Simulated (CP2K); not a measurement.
# Core excitations of carbon dioxide, part 2 of 2

Where do the core excitations of carbon dioxide lie (C K edge), and which settings decide that? Measured (gas-phase XAS, quoted in The effect of relative humidity on CaCl2 nanoparticles studied by soft X-ray absorption spectroscopy, pmc:8693708, 2021): C 1s → π* at 290.77 eV.

CP2K 2026.2; core excitations of carbon dioxide by linear-response TDDFT with core-valence separation.

So far. Step 4 (GW2X correction, C K edge): Against PBEh(45%) in aug-cc-pVTZ, the leading line moves by +6.59 eV, to 291.86 eV. Step 5 (Another functional, C K edge): Against PBEh(45%) in aug-cc-pVTZ, the leading line moves by +1.93 eV, to 287.20 eV; the strength of C2's goes from 0.1723 to 0.1812. The next line of C2 over the strength cut lies 5.73 eV higher, against 5.43.

## Step 6: GW2X on another functional, C K edge

Level of this step: core excitations by linear-response TDDFT with core-valence separation, all-electron GAPW, BHandHLYP, GW2X correction of the core level (CP2K).

Changed: functional from PBEh(45%) to BHandHLYP and GW2X switched on. The orbitals of the earlier run with this functional and basis are copied in, so most of the SCF is skipped.

run.inp

```
&GLOBAL
  PROJECT mol
  RUN_TYPE ENERGY
  PRINT_LEVEL LOW
  PREFERRED_DIAG_LIBRARY SCALAPACK
&END GLOBAL
&FORCE_EVAL
  &DFT
    BASIS_SET_FILE_NAME EMSL_BASIS_SETS
    POTENTIAL_FILE_NAME POTENTIAL
    AUTO_BASIS RI_XAS MEDIUM
    CHARGE 0
    &MGRID
      CUTOFF 300
      REL_CUTOFF 50
      NGRIDS 5
    &END MGRID
    &QS
      METHOD GAPW
    &END QS
    &POISSON
      PERIODIC NONE
      PSOLVER WAVELET
    &END POISSON
    &SCF
      SCF_GUESS RESTART
      EPS_SCF 1.0E-07
      MAX_SCF 60
    &END SCF
    &XC
      &XC_FUNCTIONAL
        &HYB_GGA_XC_BHANDHLYP
        &END HYB_GGA_XC_BHANDHLYP
      &END XC_FUNCTIONAL
      &HF
        FRACTION 0.5
        &MEMORY
          MAX_MEMORY 3600
        &END MEMORY
      &END HF
    &END XC
    &XAS_TDP
      &DONOR_STATES
        DEFINE_EXCITED BY_INDEX
        ATOM_LIST 2
        STATE_TYPES 1s
        N_SEARCH 3
        LOCALIZE
      &END DONOR_STATES
      TAMM_DANCOFF T
      N_EXCITED 30
      GRID C 150 200
      &KERNEL
        RI_REGION 3
        &XC_FUNCTIONAL
          &HYB_GGA_XC_BHANDHLYP
          &END HYB_GGA_XC_BHANDHLYP
        &END XC_FUNCTIONAL
        &EXACT_EXCHANGE
          FRACTION 0.5
        &END EXACT_EXCHANGE
      &END KERNEL
      &GW2X
      &END GW2X
    &END XAS_TDP
    &LOCALIZE
    &END LOCALIZE
  &END DFT
  &SUBSYS
    &CELL
      ABC 11 11 11
      PERIODIC NONE
    &END CELL
    &TOPOLOGY
      &CENTER_COORDINATES
      &END CENTER_COORDINATES
    &END TOPOLOGY
    &COORD
      O    -1.175469    0.090749    0.000000
      C    -0.000000    0.000018   -0.000000
      O     1.175469   -0.090767    0.000000
    &END COORD
    &KIND O
      BASIS_SET aug-cc-pVTZ
      POTENTIAL ALL
    &END KIND
    &KIND C
      BASIS_SET aug-cc-pVTZ
      POTENTIAL ALL
    &END KIND
  &END SUBSYS
&END FORCE_EVAL
```

Run with:

```
OMP_NUM_THREADS=2 cp2k.psmp -i run.inp -o run.out
```

Numbers of over 12 decimals in the logs are rounded to 6 here.

Log:

```text
 [... SCF ...]
 Total energy:                                              -188.559883
 [...]
  # Start of calculations for donor state of type 1s for atom   2 of kind C
    The following localized MO(s) have been associated with the donor state(s)
    based on the overlap with the components of a minimal STO basis:
                                             Spin   MO index     overlap(sum)
                                                1          3          1.00782
[...]
4                        0.000088
      Final GW2X shift for this donor MO (eV):   4.161260
    Calculations done:
    First singlet XAS excitation energy (eV):                291.364179
    Ionization potentials for XPS (GW2X):                    298.193902
  !===========================================================================!
  !     End of TDDFPT driven X-rays absorption spectroscopy calculations      !
  !===========================================================================!
 ENERGY| Total FORCE_EVAL ( QS ) energy [hartree]           -187.692771
```

Wall time 13 s (2 threads of Arm Neoverse V2, shared host); peak memory 1.4 GiB; 21 s of CPU time.

The closing ENERGY line (-187.693 Ha) differs from the SCF total energy (-188.560 Ha); it is printed after the GW2X step and isn't used here.

Against PBEh(45%) in aug-cc-pVTZ, the leading line moves by +6.09 eV, to 291.36 eV. The next line of C2 over the strength cut lies 5.73 eV higher, against 5.43.

| atom | GW2X shift (eV) | core ionisation energy (eV) | leading line (eV) | term value (eV) |
| --- | --- | --- | --- | --- |
| C2 | 4.16 | 298.19 | 291.36 | 6.83 |

## Step 7: Another functional, C K edge

Changed: functional from PBEh(45%) to PBE0.

run.inp

```
&GLOBAL
  PROJECT mol
  RUN_TYPE ENERGY
  PRINT_LEVEL LOW
  PREFERRED_DIAG_LIBRARY SCALAPACK
&END GLOBAL
&FORCE_EVAL
  &DFT
    BASIS_SET_FILE_NAME EMSL_BASIS_SETS
    POTENTIAL_FILE_NAME POTENTIAL
    AUTO_BASIS RI_XAS MEDIUM
    CHARGE 0
    &MGRID
      CUTOFF 300
      REL_CUTOFF 50
      NGRIDS 5
    &END MGRID
    &QS
      METHOD GAPW
    &END QS
    &POISSON
      PERIODIC NONE
      PSOLVER WAVELET
    &END POISSON
    &SCF
      SCF_GUESS ATOMIC
      EPS_SCF 1.0E-07
      MAX_SCF 60
    &END SCF
    &XC
      &XC_FUNCTIONAL
        &HYB_GGA_XC_PBEH
        &END HYB_GGA_XC_PBEH
      &END XC_FUNCTIONAL
      &HF
        FRACTION 0.25
        &MEMORY
          MAX_MEMORY 3600
        &END MEMORY
      &END HF
    &END XC
    &XAS_TDP
      &DONOR_STATES
        DEFINE_EXCITED BY_INDEX
        ATOM_LIST 2
        STATE_TYPES 1s
        N_SEARCH 3
        LOCALIZE
      &END DONOR_STATES
      TAMM_DANCOFF T
      N_EXCITED 30
      GRID C 150 200
      &KERNEL
        RI_REGION 3
        &XC_FUNCTIONAL
          &HYB_GGA_XC_PBEH
          &END HYB_GGA_XC_PBEH
        &END XC_FUNCTIONAL
        &EXACT_EXCHANGE
          FRACTION 0.25
        &END EXACT_EXCHANGE
      &END KERNEL
    &END XAS_TDP
    &LOCALIZE
    &END LOCALIZE
  &END DFT
  &SUBSYS
    &CELL
      ABC 11 11 11
      PERIODIC NONE
    &END CELL
    &TOPOLOGY
      &CENTER_COORDINATES
      &END CENTER_COORDINATES
    &END TOPOLOGY
    &COORD
      O    -1.175469    0.090749    0.000000
      C    -0.000000    0.000018   -0.000000
      O     1.175469   -0.090767    0.000000
    &END COORD
    &KIND O
      BASIS_SET aug-cc-pVTZ
      POTENTIAL ALL
    &END KIND
    &KIND C
      BASIS_SET aug-cc-pVTZ
      POTENTIAL ALL
    &END KIND
  &END SUBSYS
&END FORCE_EVAL
```

Log:

```text
 [... SCF ...]
 Total energy:                                              -188.457865
 [...]
  # Start of calculations for donor state of type 1s for atom   2 of kind C
    The following localized MO(s) have been associated with the donor state(s)
    based on the overlap with the components of a minimal STO basis:
                                             Spin   MO index     overlap(sum)
                                                1          3          1.01067
    The next best overlap for spin 1 is 0.00000 for MO with index    1
    Mulliken population analysis retricted to the associated MO(s) yields:
                                                  Spin  MO index     charge
                                                     1         3      1.012
    Calculations done:
    First singlet XAS excitation energy (eV):                280.356662
  !===========================================================================!
  !     End of TDDFPT driven X-rays absorption spectroscopy calculations      !
  !===========================================================================!
 ENERGY| Total FORCE_EVAL ( QS ) energy [hartree]           -188.457865
```

Elapsed: 27 s, on 2 threads; peak memory 1.4 GiB.

Against PBEh(45%) in aug-cc-pVTZ, the leading line moves by -4.91 eV, to 280.36 eV; the strength of C2's goes from 0.1723 to 0.1421. The next line of C2 over the strength cut lies 3.36 eV higher, against 5.43.

## Step 8: Another basis, C K edge

Changed: basis from aug-cc-pVTZ to pc-2.

run.inp

```
&GLOBAL
  PROJECT mol
  RUN_TYPE ENERGY
  PRINT_LEVEL LOW
  PREFERRED_DIAG_LIBRARY SCALAPACK
&END GLOBAL
&FORCE_EVAL
  &DFT
    BASIS_SET_FILE_NAME EMSL_BASIS_SETS
    POTENTIAL_FILE_NAME POTENTIAL
    AUTO_BASIS RI_XAS MEDIUM
    CHARGE 0
    &MGRID
      CUTOFF 300
      REL_CUTOFF 50
      NGRIDS 5
    &END MGRID
    &QS
      METHOD GAPW
    &END QS
    &POISSON
      PERIODIC NONE
      PSOLVER WAVELET
    &END POISSON
    &SCF
      SCF_GUESS ATOMIC
      EPS_SCF 1.0E-07
      MAX_SCF 60
    &END SCF
    &XC
      &XC_FUNCTIONAL
        &HYB_GGA_XC_PBEH
          _BETA 0.45
        &END HYB_GGA_XC_PBEH
      &END XC_FUNCTIONAL
      &HF
        FRACTION 0.45
        &MEMORY
          MAX_MEMORY 3600
        &END MEMORY
      &END HF
    &END XC
    &XAS_TDP
      &DONOR_STATES
        DEFINE_EXCITED BY_INDEX
        ATOM_LIST 2
        STATE_TYPES 1s
        N_SEARCH 3
        LOCALIZE
      &END DONOR_STATES
      TAMM_DANCOFF T
      N_EXCITED 30
      GRID C 150 200
      &KERNEL
        RI_REGION 3
        &XC_FUNCTIONAL
          &HYB_GGA_XC_PBEH
            _BETA 0.45
          &END HYB_GGA_XC_PBEH
        &END XC_FUNCTIONAL
        &EXACT_EXCHANGE
          FRACTION 0.45
        &END EXACT_EXCHANGE
      &END KERNEL
    &END XAS_TDP
    &LOCALIZE
    &END LOCALIZE
  &END DFT
  &SUBSYS
    &CELL
      ABC 11 11 11
      PERIODIC NONE
    &END CELL
    &TOPOLOGY
      &CENTER_COORDINATES
      &END CENTER_COORDINATES
    &END TOPOLOGY
    &COORD
      O    -1.175469    0.090749    0.000000
      C    -0.000000    0.000018   -0.000000
      O     1.175469   -0.090767    0.000000
    &END COORD
    &KIND O
      BASIS_SET pc-2
      POTENTIAL ALL
    &END KIND
    &KIND C
      BASIS_SET pc-2
      POTENTIAL ALL
    &END KIND
  &END SUBSYS
&END FORCE_EVAL
```

Log:

```text
 [... SCF ...]
 Total energy:                                              -188.456079
 [...]
  # Start of calculations for donor state of type 1s for atom   2 of kind C
    The following localized MO(s) have been associated with the donor state(s)
    based on the overlap with the components of a minimal STO basis:
                                             Spin   MO index     overlap(sum)
                                                1          3          0.99717
    The next best overlap for spin 1 is 0.00000 for MO with index    1
    Mulliken population analysis retricted to the associated MO(s) yields:
                                                  Spin  MO index     charge
                                                     1         3      0.998
    Calculations done:
    First singlet XAS excitation energy (eV):                285.334118
  !===========================================================================!
  !     End of TDDFPT driven X-rays absorption spectroscopy calculations      !
  !===========================================================================!
 ENERGY| Total FORCE_EVAL ( QS ) energy [hartree]           -188.456079
```

The job ended after 18 s (2 threads; peak memory 1.1 GiB).

Against PBEh(45%) in aug-cc-pVTZ, the leading line moves by +0.06 eV, to 285.33 eV. The next line of C2 over the strength cut lies 7.22 eV higher, against 5.43.

| atom | energy (eV) | states | strength, one atom |
| --- | --- | --- | --- |
| C2 (bonded to 2 O) | 285.33 | 2 | 0.1756 |
|  | 292.55 | 2 | 0.0189 |
|  | 298.86 | 1 | 0.0216 |
|  | 308.73 | 1 | 0.1305 |

## Step 9: Another basis, C K edge

Changed: basis from aug-cc-pVTZ to 6-31G*.

run.inp

```
&GLOBAL
  PROJECT mol
  RUN_TYPE ENERGY
  PRINT_LEVEL LOW
  PREFERRED_DIAG_LIBRARY SCALAPACK
&END GLOBAL
&FORCE_EVAL
  &DFT
    BASIS_SET_FILE_NAME EMSL_BASIS_SETS
    POTENTIAL_FILE_NAME POTENTIAL
    AUTO_BASIS RI_XAS MEDIUM
    CHARGE 0
    &MGRID
      CUTOFF 300
      REL_CUTOFF 50
      NGRIDS 5
    &END MGRID
    &QS
      METHOD GAPW
    &END QS
    &POISSON
      PERIODIC NONE
      PSOLVER WAVELET
    &END POISSON
    &SCF
      SCF_GUESS ATOMIC
      EPS_SCF 1.0E-07
      MAX_SCF 60
    &END SCF
    &XC
      &XC_FUNCTIONAL
        &HYB_GGA_XC_PBEH
          _BETA 0.45
        &END HYB_GGA_XC_PBEH
      &END XC_FUNCTIONAL
      &HF
        FRACTION 0.45
        &MEMORY
          MAX_MEMORY 3600
        &END MEMORY
      &END HF
    &END XC
    &XAS_TDP
      &DONOR_STATES
        DEFINE_EXCITED BY_INDEX
        ATOM_LIST 2
        STATE_TYPES 1s
        N_SEARCH 3
        LOCALIZE
      &END DONOR_STATES
      TAMM_DANCOFF T
      N_EXCITED 30
      GRID C 150 200
      &KERNEL
        RI_REGION 3
        &XC_FUNCTIONAL
          &HYB_GGA_XC_PBEH
            _BETA 0.45
          &END HYB_GGA_XC_PBEH
        &END XC_FUNCTIONAL
        &EXACT_EXCHANGE
          FRACTION 0.45
        &END EXACT_EXCHANGE
      &END KERNEL
    &END XAS_TDP
    &LOCALIZE
    &END LOCALIZE
  &END DFT
  &SUBSYS
    &CELL
      ABC 11 11 11
      PERIODIC NONE
    &END CELL
    &TOPOLOGY
      &CENTER_COORDINATES
      &END CENTER_COORDINATES
    &END TOPOLOGY
    &COORD
      O    -1.175469    0.090749    0.000000
      C    -0.000000    0.000018   -0.000000
      O     1.175469   -0.090767    0.000000
    &END COORD
    &KIND O
      BASIS_SET 6-31G*
      POTENTIAL ALL
    &END KIND
    &KIND C
      BASIS_SET 6-31G*
      POTENTIAL ALL
    &END KIND
  &END SUBSYS
&END FORCE_EVAL
```

Log:

```text
 [... SCF ...]
 Total energy:                                              -188.373863
 [...]
  # Start of calculations for donor state of type 1s for atom   2 of kind C
    The following localized MO(s) have been associated with the donor state(s)
    based on the overlap with the components of a minimal STO basis:
                                             Spin   MO index     overlap(sum)
                                                1          3          1.00271
    The next best overlap for spin 1 is 0.00000 for MO with index    1
    Mulliken population analysis retricted to the associated MO(s) yields:
                                                  Spin  MO index     charge
                                                     1         3      1.004
    Calculations done:
    First singlet XAS excitation energy (eV):                285.754127
  !===========================================================================!
  !     End of TDDFPT driven X-rays absorption spectroscopy calculations      !
  !===========================================================================!
 ENERGY| Total FORCE_EVAL ( QS ) energy [hartree]           -188.373863
```

It took 12 s on 2 threads; peak memory 0.98 GiB; 20 s of CPU time.

Against PBEh(45%) in aug-cc-pVTZ, the leading line moves by +0.48 eV, to 285.75 eV; the strength of C2's goes from 0.1723 to 0.1653. The next line of C2 over the strength cut lies 13.93 eV higher, against 5.43.

| atom | energy (eV) | states | strength, one atom |
| --- | --- | --- | --- |
| C2 (bonded to 2 O) | 285.75 | 2 | 0.1653 |
|  | 299.68 | 2 | 0.1253 |
|  | 305.52 | 1 | 0.1400 |
|  | 316.56 | 1 | 0.0127 |

## Step 10: The C K edge level by level

| level | exact exchange (%) | C2 (eV) |
| --- | --- | --- |
| PBE0 | 25 | 280.36 |
| PBEh(45%) | 45 | 285.27 |
| BHandHLYP | 50 | 287.20 |
| PBEh(45%) + GW2X | 45 | 291.86 |
| BHandHLYP + GW2X | 50 | 291.36 |

Leading lines.

## Step 11: Against the measurement, C K edge

Computed minus measured (eV); the lines are matched by atom and order, which is our assignment:

| level | C 1s → π*, 290.77 eV |
| --- | --- |
| PBE0 | -10.41 |
| PBEh(45%) | -5.50 |
| BHandHLYP | -3.57 |
| PBEh(45%) + GW2X | +1.09 |
| BHandHLYP + GW2X | +0.59 |
| PBEh(45%), pc-2 | -5.44 |
| PBEh(45%), 6-31G* | -5.02 |

## Step 12: Outcome

| Item | Value |
| --- | --- |
| C 1s ionisation energy, PBEh(45%) + GW2X | C2 298.01 eV |
| C K edge, leading lines, PBEh(45%) + GW2X | C2 291.86 eV |

**Reading.** Against the measurement, BHandHLYP + GW2X comes nearest (0.59 eV off). One molecule doesn't rank the functionals. With GW2X the ionisation energy of C2 follows the functional less (298.01 and 298.19 eV) than the term value does (6.15 and 6.83 eV). At the C K edge the leading line of C2 moves from 280.4 eV (PBE0) to 287.2 eV (BHandHLYP); with GW2X it lies at 291.9 eV (PBEh(45%)) and 291.4 eV (BHandHLYP). Lines are vertical, at one geometry, with no vibrational structure. GW2X ionisation energies and lines can be off by 1 to 2 eV either way, and a good line position may hide errors that cancel. These values hold no scalar relativity, about 0.1 eV for C 1s. Rydberg lines, and the discretised continuum above threshold, depend on the basis and the box.

[Banner, clock and machine lines of the logs are left out without a mark of their own.]

[Logs are printed without paths, hosts, clocks, repeated set-up lines and the standing remarks that a program may print on its own settings, such as how far it seeks lower states.]

[Hosts, paths, dates, database ids (printed as entryN), source tags and the programs' standing remarks are cut or masked in the printed files.]
